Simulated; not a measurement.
## Charge state −1 of S_i (6-fold void) in ZnS (F-43m)

Wanted: the geometry of S_i (6-fold void) at charge −1 in ZnS (F-43m), and the states that it brings. We take a cell of 54 host atoms with 1 S put in.

Program: an electronic-structure code. Level of theory: plane-wave PAW DFT, r2SCAN; relaxation and single points of a defect supercell at fixed charge in a uniform background. Results are calculated unless marked as measured.

## 1. Set-up

The cell holds 55 atoms: 27 Zn and 28 S. Cell: a = 11.435 Å, b = 11.435 Å, c = 11.435 Å, α = 60.0°, β = 60.0°, γ = 60.0°. It derives from ZnS (space group F-43m). Nearest the centre at fractional (0.125, 0.292, 0.792): S55 at 0.00 Å, Zn7 at 2.23 Å, S6 at 2.23 Å, Zn29 at 2.23 Å, S42 at 2.23 Å, S4 at 2.23 Å, Zn11 at 2.23 Å, S48 at 3.50 Å. The cell carries charge −1.

Coordinates:

```xyz
55
Lattice="0.0000 8.0855 8.0855 8.0855 0.0000 8.0855 8.0855 8.0855 0.0000" Properties=species:S:1:pos:R:3 pbc="T T T"
Zn    0.0000    0.0000    0.0000
S     4.0427    4.0427    4.0427
Zn    2.6952    2.6952    0.0000
S     6.7379    6.7379    4.0427
Zn    5.3903    5.3903    0.0000
S     9.4331    9.4331    4.0427
Zn    2.6952    0.0000    2.6952
S     6.7379    4.0427    6.7379
Zn    5.3903    2.6952    2.6952
S     9.4331    6.7379    6.7379
Zn    8.0855    5.3903    2.6952
S    12.1282    9.4331    6.7379
Zn    5.3903    0.0000    5.3903
S     9.4331    4.0427    9.4331
Zn    8.0855    2.6952    5.3903
S    12.1282    6.7379    9.4331
Zn   10.7806    5.3903    5.3903
S    14.8234    9.4331    9.4331
Zn    0.0000    2.6952    2.6952
S     4.0427    6.7379    6.7379
Zn    2.6952    5.3903    2.6952
S     6.7379    9.4331    6.7379
Zn    5.3903    8.0855    2.6952
S     9.4331   12.1282    6.7379
Zn    2.6952    2.6952    5.3903
S     6.7379    6.7379    9.4331
Zn    5.3903    5.3903    5.3903
S     9.4331    9.4331    9.4331
Zn    8.0855    8.0855    5.3903
S    12.1282   12.1282    9.4331
Zn    5.3903    2.6952    8.0855
S     9.4331    6.7379   12.1282
Zn    8.0855    5.3903    8.0855
S    12.1282    9.4331   12.1282
Zn   10.7806    8.0855    8.0855
S    14.8234   12.1282   12.1282
Zn    0.0000    5.3903    5.3903
S     4.0427    9.4331    9.4331
Zn    2.6952    8.0855    5.3903
S     6.7379   12.1282    9.4331
Zn    5.3903   10.7806    5.3903
S     9.4331   14.8234    9.4331
Zn    2.6952    5.3903    8.0855
S     6.7379    9.4331   12.1282
Zn    5.3903    8.0855    8.0855
S     9.4331   12.1282   12.1282
Zn    8.0855   10.7806    8.0855
S    12.1282   14.8234   12.1282
Zn    5.3903    5.3903   10.7806
S     9.4331    9.4331   14.8234
Zn    8.0855    8.0855   10.7806
S    12.1282   12.1282   14.8234
Zn   10.7806   10.7806   10.7806
S    14.8234   14.8234   14.8234
S     8.7593    7.4117    3.3690
```

Screening for the image-charge correction: ε∞ = 6.09, ε0 = 9.21, computed on the host (DFPT, PBEsol, on the r2SCAN cell), and a cell off the functional's own equilibrium shifts the ionic part.

The cell's shortest repeat is 11.4 Å.

The total moment is held at 1 μB.

## 2. Relaxation, r2SCAN

Random displacements of about 0.05 Å break the site symmetry at the start, so that the relaxation can reach a distorted minimum if there is one. Forces are taken at one point at (¼, ¼, ¼). The cell holds 1 electron more than the neutral one, with a uniform background that keeps it neutral on the whole. The electron count is odd, so at least one spin is unpaired; this run locks the moment at 1 μB.

File qm1_M1.relax/input.yaml:

```yaml
crystal:
  lattice:
    - [0.0, 2.69516123, 2.69516123]
    - [2.69516123, 0.0, 2.69516123]
    - [2.69516123, 2.69516123, 0.0]
  atoms:
    - { symbol: Zn, position: [0.0, 0.0, 0.0] }
    - { symbol: S, position: [0.75, 0.75, 0.75] }
  supercell: [3, 3, 3]
  defects:
    - { interstitial: { symbol: S, position: [0.125, 0.291667, 0.791667] } }
total_charge: -1
basis:
  ecutwfc: 500
  xc_grid: 2
hamiltonian:
  xc: r2scan
  pseudopotentials: { kind: paw, paw: { folder: soft_1 } }
kpoints:
  mp_grid: { grid: [1, 1, 1], shift: [0.25, 0.25, 0.25] }
magnetization:
  spin_polarized: true
  initial_magnetization: 1
  spin_locking: { lock_magnetization: hard }
scf:
  occupations: { method: fixed }
  max_iter: 60
output:
  forces: true
  charged_corrections: { epsilon: 6.09, static_epsilon: 9.21 }
relax:
  f_tol: 0.02
  max_steps: 80
  random_displacement: { amplitude: 0.05, seed: 4809 }
checkpoint:
  write: "../qm1_M1.relax.run"
  compress: false
  write_wavefunctions: true
  write_every: 100000
```

Run with:

```
dft run input.yaml --threads 8 --pin off --max-ram 15073MiB --backend cpu --events-out ev --progress --plain --runs-dir out
```

Numbers of over 12 decimals in the logs are rounded to 6 here.

Output:

```text
[... repeated set-up lines and file paths are left out, and long positions are rounded to six places ...]
Warning: This run holds its total moment fixed (magnetization.spin_locking.lock_magnetization: hard) and mixes its density by anderson or broyden (scf.mixing.algorithm, typed or taken by auto). [...]
Engine: dft, aarch64-unknown-linux-gnu
Pseudopotentials: kind: paw
Pseudopotential: Zn, paw, valence charge 12, recommended cutoff 500 eV (meta_gga), soft_1/Zn.paw
Pseudopotential: S, paw, valence charge 6, recommended cutoff 500 eV (meta_gga), soft_1/S.paw
Functional definition: r2SCAN
  parameter k0 = 0.174
  parameter k1 = 0.065
  parameter a1 = 4.9479
  exchange = r2scan_x(k0 = k0, k1 = k1, a1 = a1)
  correlation = r2scan_c
Crystal: 55 atoms, lattice volume = 1057.178 Å³
Basis set: ecut = 500 eV, 26813 PW (Γ), exchange–correlation on 180×180×180 points (8 copies of the dense FFT grid, shifted against one another)
Bands: 302, of which v1, the nominal top of the filled ones, is band 247 counted from 1 (246 counted from 0)
Symmetry: 1 space group operations
k-points: 1
Non-local potential: Zn, projectors of the file, l = 0: 2, l = 1: 2, l = 2: 3, l = 3: 1
Non-local potential: S, projectors of the file, l = 0: 2, l = 1: 2, l = 2: 1
PAW form: soft (Blöchl's): semilocal exchange-correlation on the pseudo side does not see the compensation charge
PAW frozen core: Zn, regenerated for the run's functional (the file was generated under x = pbe(κ = 0.804, μ = 0.219515), c = pbe(β = 0.066725))
PAW frozen core: S, regenerated for the run's functional (the file was generated under x = pbe(κ = 0.804, μ = 0.219515), c = pbe(β = 0.066725))
PAW one-centre angular grid: Zn, 590 points (default); XC on 160 Gauss nodes
PAW one-centre angular grid: S, 302 points (default); XC on 160 Gauss nodes
Initial density: superposition of atomic densities (chi_scale 0.1, normalization cell, long waves kept (reshape's long-wave potential 0.15 eV rms))
Starting moments: Σ|m| = 1 μB on 55 of 55 sites
Initial wavefunctions: pseudopotential atomic-orbital guess
Functional: x = r2scan, c = r2scan; τ floored in thin density (d = 2e-4 eV/Å³)
iter 1 solved again at ethr=2.77e-3 eV; its pass at ethr=3.10e-3 eV (dr2=1.36e1 eV) is discarded
SCF iter   1: F=—  HF=-115190.907906 eV  |F-HF|=—  |Δ(HF+E_count)|=         —  Δρ=2.44e-2 (↑2.27e-2 ↓2.44e-2)  dr2=1.37e1  dr2_τ=1.21e-1  dr2_m=6.59e-2  M=1.000 μB ∫|m|=1.023 μB  β_m=1.20  ethr=2.77e-3  ⟨swp⟩=1.0  Hψ=2896  notcnv=0  defer=92
preconditioner: auto → Resta (q_TF=auto, 2.403 Å⁻¹)  ε∞=5.6  [insulator: Δε(μ)=0.299 eV  Ē_g=11.853 eV  n_scr=258 (ndim 8)  ℏωp=25.4 eV  f_vac=0.000  ε∞_Penn≈5.6]
spin=Collinear: Resta preconditioning applied to the charge; magnetization (m = ρ↑ − ρ↓) channel mixes plain (no charge-response kernel on spin).
SCF iter   2: F=—  HF=-115190.638455 eV  |F-HF|=—  |Δ(HF+E_count)|=   2.69e-1  Δρ=1.46e-2 (↑1.46e-2 ↓1.43e-2)  dr2=5.95e0  dr2_τ=1.13e-2  dr2_m=2.24e-3  M=1.000 μB ∫|m|=1.151 μB  β_m=1.20  ethr=2.77e-3  ⟨swp⟩=3.0  Hψ=1009  notcnv=0  defer=107  κ⁻¹=1.0e0(r=1)
SCF iter   3: F=—  HF=-115190.648599 eV  |F-HF|=—  |Δ(HF+E_count)|=   1.01e-2  Δρ=5.69e-3 (↑5.59e-3 ↓5.69e-3)  dr2=1.15e0  dr2_τ=3.19e-3  dr2_m=3.38e-3  M=1.000 μB ∫|m|=1.224 μB  β_m=1.20  ethr=1.21e-3  ⟨swp⟩=3.0  Hψ=1090  notcnv=0  defer=106  κ⁻¹=5.4e-2(r=2)
SCF iter   4: F=—  HF=-115190.670127 eV  |F-HF|=—  |Δ(HF+E_count)|=   2.15e-2  Δρ=2.06e-3 (↑1.81e-3 ↓2.06e-3)  dr2=1.17e-1  dr2_τ=7.07e-4  dr2_m=3.11e-3  M=1.000 μB ∫|m|=1.184 μB  β_m=1.20  ethr=2.32e-4  ⟨swp⟩=2.5  Hψ=1055  notcnv=0  defer=107  κ⁻¹=1.3e-2(r=3)
SCF iter   5: F=—  HF=-115190.699941 eV  |F-HF|=—  |Δ(HF+E_count)|=   2.98e-2  Δρ=1.32e-3 (↑1.32e-3 ↓1.28e-3)  dr2=5.13e-2  dr2_τ=2.31e-4  dr2_m=1.82e-4  M=1.000 μB ∫|m|=1.171 μB  β_m=1.20  ethr=2.37e-5  ⟨swp⟩=2.0  Hψ=1003  notcnv=0  defer=107  κ⁻¹=2.3e-3(r=4)
SCF iter   6: F=—  HF=-115190.708616 eV  |F-HF|=—  |Δ(HF+E_count)|=   8.68e-3  Δρ=3.97e-4 (↑3.66e-4 ↓3.97e-4)  dr2=5.21e-3  dr2_τ=3.70e-5  dr2_m=1.34e-4  M=1.000 μB ∫|m|=1.169 μB  β_m=1.20  ethr=1.04e-5  ⟨swp⟩=3.0  Hψ=812  notcnv=0  defer=107  κ⁻¹=6.1e-4(r=5)
SCF iter   7: F=—  HF=-115190.709793 eV  |F-HF|=—  |Δ(HF+E_count)|=   1.18e-3  Δρ=2.86e-4 (↑2.86e-4 ↓2.77e-4)  dr2=2.65e-3  dr2_τ=1.52e-5  dr2_m=8.39e-6  M=1.000 μB ∫|m|=1.171 μB  β_m=1.20  ethr=1.06e-6  ⟨swp⟩=2.0  Hψ=1019  notcnv=0  defer=107  κ⁻¹=6.8e-5(r=6)
SCF iter   8: F=—  HF=-115190.710605 eV  |F-HF|=—  |Δ(HF+E_count)|=   8.12e-4  Δρ=1.00e-4 (↑1.00e-4 ↓8.66e-5)  dr2=3.09e-4  dr2_τ=2.03e-6  dr2_m=8.30e-6  M=1.000 μB ∫|m|=1.174 μB  β_m=1.20  ethr=5.37e-7  ⟨swp⟩=2.5  Hψ=1002  notcnv=0  defer=107  κ⁻¹=1.4e-5(r=7)
SCF iter   9: F=—  HF=-115190.710771 eV  |F-HF|=—  |Δ(HF+E_count)|=   1.66e-4  Δρ=8.19e-5 (↑7.49e-5 ↓8.19e-5)  dr2=1.66e-4  dr2_τ=5.70e-7  dr2_m=9.38e-7  M=1.000 μB ∫|m|=1.174 μB  β_m=1.20  ethr=6.27e-8  ⟨swp⟩=2.0  Hψ=1051  notcnv=0  defer=107  κ⁻¹=5.8e-6(r=8)
SCF iter  10: F=—  HF=-115190.710845 eV  |F-HF|=—  |Δ(HF+E_count)|=   7.39e-5  Δρ=3.89e-5 (↑3.89e-5 ↓3.09e-5)  dr2=3.61e-5  dr2_τ=1.66e-7  dr2_m=6.66e-7  M=1.000 μB ∫|m|=1.173 μB  β_m=1.20  ethr=3.37e-8  ⟨swp⟩=2.0  Hψ=971  notcnv=0  defer=107  κ⁻¹=3.9e-6(r=8)
SCF iter  11: F=-115190.710822 eV  HF=-115190.710827 eV  |F-HF|=5.41e-6  |Δ(HF+E_count)|=   1.78e-5  Δρ=1.51e-5 (↑1.43e-5 ↓1.51e-5)  dr2=6.88e-6  dr2_τ=5.17e-8  dr2_m=4.05e-8  M=1.000 μB ∫|m|=1.173 μB  ethr=2.03e-9  ⟨swp⟩=4.5  Hψ=2038  notcnv=0
SCF 1 converged in 11 iterations: F = -115190.710822 eV  dr2 = 6.88e-6
  greatest PAW one-centre occupation: 0.987 electrons in one spin orbital (limit 2), on the Zn atom at site 28 (counted from 0), in its partial waves of l = 2
relax step   1: F+E_penalty+E_count = -115190.71082187 eV  Δ(F+E_penalty+E_count) = +0.000e0 eV  max|allowed force component| = 5.150e0 eV/Å  Δτ_max = 0.0000 Å  (11 SCF iters, dr2 threshold 1.00e-5 eV, accepted)
[... the SCF cycles and remarks between the steps are left out from here to the last step ...]
relax step   2: F+E_penalty+E_count = -115193.53178065 eV  Δ(F+E_penalty+E_count) = -2.821e0 eV  max|allowed force component| = 2.823e0 eV/Å  Δτ_max = 0.1894 Å  (8 SCF iters, dr2 threshold 1.00e-4 eV, accepted)
relax step   3: F+E_penalty+E_count = -115194.64489995 eV  Δ(F+E_penalty+E_count) = -1.113e0 eV  max|allowed force component| = 7.451e-1 eV/Å  Δτ_max = 0.1948 Å  (7 SCF iters, dr2 threshold 1.00e-4 eV, accepted)
relax step   4: F+E_penalty+E_count = -115194.81847722 eV  Δ(F+E_penalty+E_count) = -1.736e-1 eV  max|allowed force component| = 5.042e-1 eV/Å  Δτ_max = 0.1047 Å  (8 SCF iters, dr2 threshold 3.87e-5 eV, accepted)
[...]
SCF iter   3: F=—  HF=-115195.169944 eV  |F-HF|=—  |Δ(HF+E_count)|=   2.92e-5  Δρ=8.31e-5 (↑8.22e-5 ↓8.31e-5)  dr2=1.49e-4  dr2_τ=5.65e-7  dr2_m=3.39e-8  M=1.000 μB ∫|m|=1.179 μB  β_m=1.20  ethr=6.11e-8  ⟨swp⟩=2.0  Hψ=940  notcnv=0  defer=104  κ⁻¹=2.7e-2(r=2)
SCF iter   4: F=—  HF=-115195.169982 eV  |F-HF|=—  |Δ(HF+E_count)|=   3.88e-5  Δρ=1.58e-5 (↑1.58e-5 ↓1.57e-5)  dr2=1.48e-5  dr2_τ=3.99e-8  dr2_m=1.58e-7  M=1.000 μB ∫|m|=1.179 μB  β_m=1.20  ethr=3.01e-8  ⟨swp⟩=2.0  Hψ=941  notcnv=0  defer=103  κ⁻¹=1.4e-3(r=3)
SCF iter   5: F=—  HF=-115195.170627 eV  |F-HF|=—  |Δ(HF+E_count)|=   6.45e-4  Δρ=9.57e-6 (↑9.57e-6 ↓8.60e-6)  dr2=5.24e-6  dr2_τ=1.21e-8  dr2_m=4.12e-8  M=1.000 μB ∫|m|=1.179 μB  β_m=1.20  ethr=2.99e-9  ⟨swp⟩=2.5  Hψ=993  notcnv=0  defer=103  κ⁻¹=7.1e-4(r=4)
SCF iter   6: F=—  HF=-115195.170626 eV  |F-HF|=—  |Δ(HF+E_count)|=   4.00e-7  Δρ=4.34e-6 (↑3.88e-6 ↓4.34e-6)  dr2=7.57e-7  dr2_τ=4.03e-9  dr2_m=3.37e-8  M=1.000 μB ∫|m|=1.179 μB  β_m=1.20  ethr=1.06e-9  ⟨swp⟩=2.5  Hψ=942  notcnv=0  defer=103  κ⁻¹=3.7e-4(r=5)
SCF iter   7: F=—  HF=-115195.170627 eV  |F-HF|=—  |Δ(HF+E_count)|=   1.71e-7  Δρ=2.22e-6 (↑2.22e-6 ↓2.13e-6)  dr2=2.38e-7  dr2_τ=1.03e-9  dr2_m=1.04e-9  M=1.000 μB ∫|m|=1.179 μB  β_m=1.20  ethr=1.53e-10  ⟨swp⟩=3.0  Hψ=996  notcnv=0  defer=103  κ⁻¹=6.9e-5(r=6)
SCF iter   8: F=—  HF=-115195.170627 eV  |F-HF|=—  |Δ(HF+E_count)|=   5.26e-8  Δρ=1.25e-6 (↑1.19e-6 ↓1.25e-6)  dr2=6.18e-8  dr2_τ=2.74e-10  dr2_m=1.76e-9  M=1.000 μB ∫|m|=1.179 μB  β_m=1.20  ethr=2.03e-11  ⟨swp⟩=4.5  Hψ=2039  notcnv=0  κ⁻¹=1.9e-5(r=7)
SCF iter   9: F=-115195.170627 eV  HF=-115195.170627 eV  |F-HF|=8.73e-10  |Δ(HF+E_count)|=   3.65e-8  Δρ=6.03e-7 (↑6.03e-7 ↓6.00e-7)  dr2=1.92e-8  dr2_τ=4.58e-11  dr2_m=9.82e-11  M=1.000 μB ∫|m|=1.179 μB  ethr=1.25e-11  ⟨swp⟩=4.0  Hψ=2037  notcnv=0
SCF 11 converged in 9 iterations: F = -115195.170627 eV  dr2 = 1.92e-8
relax step  11: F+E_penalty+E_count = -115195.17062675 eV  Δ(F+E_penalty+E_count) = -6.881e-4 eV  max|allowed force component| = 9.935e-3 eV/Å  Δτ_max = 0.0087 Å  (9 SCF iters, accepted)
NSCF: frozen V_eff on 1 k-points
the band table was solved once a step of the walk had ended and its energy, with any forces and stress, was formed, with the checks that follow a solve (2697 applications of the Hamiltonian). They found nothing against the state; [...]
iter 1 solved again at ethr=3.91e-12 eV; its pass at ethr=3.10e-3 eV (dr2=1.93e-8 eV) is discarded
SCF iter   1: F=—  HF=-115195.170627 eV  |F-HF|=—  |Δ(HF+E_count)|=         —  Δρ=6.03e-7 (↑6.03e-7 ↓6.00e-7)  dr2=1.92e-8  dr2_τ=4.59e-11  dr2_m=9.83e-11  M=1.000 μB ∫|m|=1.179 μB  β_m=1.20  ethr=3.91e-12  ⟨swp⟩=2.0  Hψ=2173  notcnv=0
SCF iter   2: F=-115195.170627 eV  HF=-115195.170627 eV  |F-HF|=9.60e-10  |Δ(HF+E_count)|=   1.85e-9  Δρ=4.65e-7 (↑4.65e-7 ↓4.63e-7)  dr2=1.20e-8  dr2_τ=2.32e-11  dr2_m=5.20e-12  M=1.000 μB ∫|m|=1.179 μB  ethr=3.90e-12  ⟨swp⟩=3.0  Hψ=1330  notcnv=0
SCF 12 converged in 2 iterations: F = -115195.170627 eV  dr2 = 1.20e-8
NSCF: frozen V_eff on 1 k-points
the band table was solved once a step of the walk had ended and its energy, with any forces and stress, was formed, with the checks that follow a solve (1836 applications of the Hamiltonian). They found nothing against the state; [...]
SCF converged after 2 iterations
Stability not checked: this state was not tested for a lower state beside it, because the mixer in use, unlike msr1, does not test its closes by its own steps (another_mixer; see scf.mixing.algorithm and scf.lower_state_search)
Magnetization: 1.0000 μB (247.0000 up, 246.0000 down)
Absolute magnetization: 1.1841 μB (∫|ρ↑−ρ↓|, with the PAW one-centre terms)
Spin contamination: 0.0053 ħ² per cell (⟨S²⟩ above its minimum at these occupations)
Per-site moments (μB) at R_I (Å): [(0.00222253, 0.927162), (0.00564049, 0.944295), (0.000117245, 0.957364), [... 52 left out ...]
Free energy (F): -115195.170627 eV
Harris-Foulkes:  -115195.170627 eV  (|F-HF|=9.60e-10)
Internal energy: -115195.170627 eV  (E = F + TS)
E sigma→0 (E₀):  -115195.170627 eV
Fermi energy:    7.823889 (↑ 7.823889, ↓ 6.435006) eV
--- Per-component energies (eV) ---
  E_band       = 56.748223
  E_kinetic    = 6944.489272
  E_local      = -61266.207960  (includes V_loc(G=0)·N_el)
  E_nonlocal   = 23283.086573
  E_hartree    = 23440.840373
  E_xc         = -4257.755858
  E_vxc        = -3905.820933  (∫ρ·V_xc dr)
  E_paw        = -69021.818376  (= ΣΔE_a)
  E_vpaw       = -12069.698777  (= ΣTr[D̂ρ^β])
  E_aug_tail   = 0.001934  (compensation charges beyond the density's cutoff)
  E_vtau       = 189.218876  (kinetic-family band-sum trace: ∫τ·v_τ [+ j·A + Jᵃ·Aᵃ] dr)
  E_ewald      = -34309.802460
  E_core_change = -8.004123  (= ΣΔE_core)
  E_smearing   = -0.000000  (= −TS)
  E_closure    = -0.000000  (closes the sum)
  E_deformation_potential = -12.134596  (in the stress; not in F)
  Σ components = -115195.170627   (vs F -115195.170627, Δ=0.00e0)
--- Forces (eV/Å), atoms counted from 1 ---
  atom   1  Zn     0.00663441    -0.00460528     0.00261567
  atom   2  S      0.00023776    -0.00361334    -0.00176684
  [... 1 atom left out ...]
  atom   4  S     -0.00550681    -0.00268195     0.00188737
  [... 1 atom left out ...]
  atom   6  S      0.00017331     0.00070714    -0.00239580
  atom   7  Zn    -0.00246190    -0.00025530    -0.00350417
  [... 2 atoms left out ...]
  atom  10  S      0.00304659     0.00000139     0.00316945
  atom  11  Zn    -0.00083329     0.00354051    -0.00106471
  [... 5 atoms left out ...]
  atom  17  Zn    -0.00008304    -0.00206485    -0.00009126
  [... 11 atoms left out ...]
  atom  29  Zn    -0.00216605    -0.00144245     0.00052585
  [... 12 atoms left out ...]
  atom  42  S     -0.00175051    -0.00169058    -0.00993485
  [... 5 atoms left out ...]
  atom  48  S      0.00100755     0.00221590    -0.00014340
  [... 6 atoms left out ...]
  atom  55  S     -0.00086810    -0.00230631     0.00486968
  max |Σ_I F_I| component: 6.93e-4 eV/Å
--- Charged-cell corrections in eV (Makov–Payne, q = -1.000 e, ε = 9.210) ---
  F (periodic)     = -115195.170627  (uncorrected; the corrections below are reported, never added to it)
  E_corr1          = +0.221642  (monopole, q²α_M/2εL)
  F Makov-Payne    = -115194.948985  (F + E_corr1; no measured alignment; for a localised charge, not one spread in a band: unchecked)
  no potential alignment in this run, which stands beside a crystal: run the host's input off dft write-host-input, and read the two finished runs by dft place-levels (neither reads a slab, a wire or a sheet, whose cell leaves a vacuum)
--- Band table (eV) ---
  k-point 0 ↑: bands = ["-8.0460", "-7.6564", "-7.4670", "-7.3912", [... 294 left out ...] "13.0178", "13.0824", "13.1559", "13.1906"]
  k-point 0 ↓: bands = ["-7.9931", "-7.5925", "-7.4059", "-7.3752", [... 294 left out ...] "13.0278", "13.0917", "13.1665", "13.1979"]
--- Relaxed structure (11 steps of the walk, 11 accepted, 0 SCFs on fresh bases) ---
  F+E_penalty+E_count = -115195.17062675 eV   max|allowed force component| = 9.935e-3 eV/Å
  atoms:
    - { symbol: Zn, position: [0.002216, -0.007372, 0.004588] }
    - { symbol: S, position: [0.250353, 0.251606, 0.248044] }
    [... 1 atom left out ...]
    - { symbol: S, position: [0.277466, 0.246094, 0.543044] }
    [... 1 atom left out ...]
    - { symbol: S, position: [0.268052, 0.246092, 0.933593] }
    - { symbol: Zn, position: [0.007783, 0.332493, 0.009449] }
    [... 2 atoms left out ...]
    - { symbol: S, position: [0.249647, 0.579307, 0.583897] }
    - { symbol: Zn, position: [0.019099, 0.341280, 0.624147] }
    [... 5 atoms left out ...]
    - { symbol: Zn, position: [0.000160, 0.657111, 0.669868] }
    [... 11 atoms left out ...]
    - { symbol: Zn, position: [0.307946, 0.326343, 0.681499] }
    [... 12 atoms left out ...]
    - { symbol: S, position: [0.870825, 0.216277, 1.012028] }
    [... 5 atoms left out ...]
    - { symbol: S, position: [0.917044, 0.584415, 0.920260] }
    [... 6 atoms left out ...]
    - { symbol: S, position: [0.078750, 0.284721, 0.804786] }
```

It took 7.4 min on 8 threads of Arm Neoverse V1, shared host; peak memory 5.1 GiB.

Relaxation path:

| step | energy less that of the first step (eV) | largest force component (eV/Å) |
| --- | --- | --- |
| 1 | 0.0000 | 5.1502 |
| 2 | -2.8210 | 2.8227 |
| 3 | -3.9341 | 0.7451 |
| 4 | -4.1077 | 0.5042 |
| 5 | -4.2061 | 0.2742 |
| 6 | -4.3082 | 0.3369 |
| 7 | -4.4023 | 0.3141 |
| 8 | -4.4548 | 0.1065 |
| 9 | -4.4582 | 0.0775 |
| 10 | -4.4591 | 0.0378 |
| 11 | -4.4598 | 0.0099 |

The atoms that moved most (Å, from the sites as typed, ahead of the random displacement, the mean shift of all atoms taken out):

| atom | dx | dy | dz | length |
| --- | --- | --- | --- | --- |
| S42 | 0.499 | 0.400 | -0.647 | 0.910 |
| S55 | 0.050 | -0.268 | -0.434 | 0.513 |
| S4 | -0.357 | -0.104 | 0.186 | 0.416 |
| Zn11 | -0.279 | -0.190 | 0.215 | 0.400 |
| S6 | 0.106 | 0.283 | 0.110 | 0.321 |
| Zn29 | 0.064 | -0.086 | -0.266 | 0.286 |
| Zn27 | -0.124 | -0.144 | 0.166 | 0.252 |
| Zn25 | 0.058 | 0.103 | 0.131 | 0.177 |

The largest force component ends at 0.0099 eV/Å, within the tolerance of 0.02 eV/Å. The energy fell by 4.46 eV, counted from the randomly displaced start.

Neighbours of S55 at the end:

| atom | distance (Å) |
| --- | --- |
| Zn11 | 2.187 |
| Zn7 | 2.317 |
| Zn29 | 2.442 |
| S42 | 2.501 |
| S4 | 2.799 |
| S6 | 2.938 |
| Zn1 | 3.230 |
| S18 | 3.388 |
| S46 | 3.430 |

(Part 1 of 2 ends here.)

[Logs are printed without paths, hosts, clocks, repeated set-up lines and the standing remarks that a program may print on its own settings, such as how far it seeks lower states.]

[Hosts, paths, dates, database ids (printed as entryN), source tags and the programs' standing remarks are cut or masked in the printed files.]

[A defect's name tells the site on which it was built; relaxed atoms can leave that site.]

[For some hosts the program warned that the k-mesh of the response run may be too coarse for force constants and the static dielectric constant; such warnings are not shown here.]
